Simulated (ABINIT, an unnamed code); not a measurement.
# Iridium: heat capacity C_V against temperature, fitted and tested on a withheld row

The database entry behind the starting cell differs from later determinations by our own check (0.1 to 0.3 % short, probably kX units), so it need not match the best structure at ambient conditions.

System: Iridium, 1 Ir in the cell, space group Fm-3m. Cell as run: a = 2.735, b = 2.735, c = 2.735 Å, angles 60.0, 60.0, 60.0°, 1 atoms.

Method: DFT PBE, scalar-relativistic, plane waves, PseudoDojo norm-conserving pseudopotentials (ABINIT 10.8.3). Settings shared by all rows: cutoff 30 Ha, 12×12×12 k-mesh, nonlocal form Legendre, Gaussian occupations, smearing width 0.01 Ha, 4×4×4 q-mesh, DOS mesh 20×20×20. The electron-phonon coupling of Iridium (Fm-3m) is intermediate, λ = 0.52 with ω_log = 204 K, which gives an estimated Tc of 1.9 K at μ* = 0.13; the meshes were not tested. The base run prints -0.87 GPa, mostly the error of a finite basis; the relaxation, with a smoothed and higher cutoff, had brought the cell to rest. λ is 0.52 by tetrahedra on the dense mesh and 0.41 by the unnamed code's sums without a broadening; neither is converged in the meshes. These are harmonic frequencies at zero temperature: anharmonic shifts and linewidths and thermal expansion are left out. Spin-orbit coupling is left out, which can matter for the heavy elements here. The cutoff lies under the value recommended for these files.

Harmonic thermodynamic functions per atom, summed over the density of states scaled to three modes an atom; melting is ignored.

Results; the value marked ? is withheld:

| temperature (K) | heat capacity C_V (J/mol-atom/K) |
| --- | --- |
| 0 | 0.00 |
| 50 | 7.57 |
| 100 | 17.57 |
| 200 | 22.75 |
| 300 | ? |
| 400 | 24.37 |
| 500 | 24.57 |
| 600 | 24.68 |
| 700 | 24.75 |
| 800 | 24.80 |
| 900 | 24.83 |
| 1000 | 24.85 |

**Question.** Fit the rows given and predict the heat capacity C_V at temperature = 300 K.

**Law.** At high temperature the harmonic heat capacity approaches 3R as C_V = 3R (1 − Θ²/20T² + b/T⁴), a parabola in 1/T², with Θ the second-moment Debye temperature. Only rows above 0.85 × 3R are used. In symbols, C_V = c0 + c1 w + c2 w², w = 10⁴/T², with heat capacity C_V in J/mol-atom/K.

**Fit.** Least squares on 8 rows gives c0 = 24.9428, c1 = -9.3639 and c2 = 2.3726.

| temperature (K) | w | computed | fit | computed − fit |
| --- | --- | --- | --- | --- |
| 200 | 0.25 | 22.75 | 22.750 | 0.000 |
| 400 | 0.0625 | 24.37 | 24.367 | 0.003 |
| 500 | 0.04 | 24.57 | 24.572 | -0.002 |
| 600 | 0.027778 | 24.68 | 24.685 | -0.005 |
| 700 | 0.020408 | 24.75 | 24.753 | -0.003 |
| 800 | 0.015625 | 24.80 | 24.797 | 0.003 |
| 900 | 0.012346 | 24.83 | 24.828 | 0.002 |
| 1000 | 0.01 | 24.85 | 24.849 | 0.001 |

The intercept, 24.94, stands against 3R = 24.94 J/(mol K). From the linear term, Θ = √(−20 × 10⁴ c1 / c0) = 274 K.

**Prediction.** At temperature = 300 K, w = 0.11111, so the law predicts 23.932 J/mol-atom/K. The computed value is 23.93 J/mol-atom/K, within one unit of its last digit of the prediction. The row lies between fitted rows, so this is an interpolation. The miss is of the size of the rounding of the printed values.

Wall times in the study that this comes from, which may hold more runs than are used here (ABINIT, PBE, Ir, 1 atom, k-mesh 12×12×12, cutoff 30 Ha), on shared hosts:

| run | q-mesh | hardware | wall time |
| --- | --- | --- | --- |
| single point | – | 8 MPI ranks of Arm Neoverse V1 | 6.4 s |
| phonons by linear response | 4×4×4 | 8 MPI ranks of Arm Neoverse V1 | 24 min |
| phonon density of states | 4×4×4 | 1 thread of Arm Neoverse V1 | 0.66 s |

Each time is that of one step. Some steps read the files of earlier runs, which need not all be listed here.

[Hosts, paths, dates, database ids (printed as entryN), source tags and the programs' standing remarks are cut or masked in the printed files.]
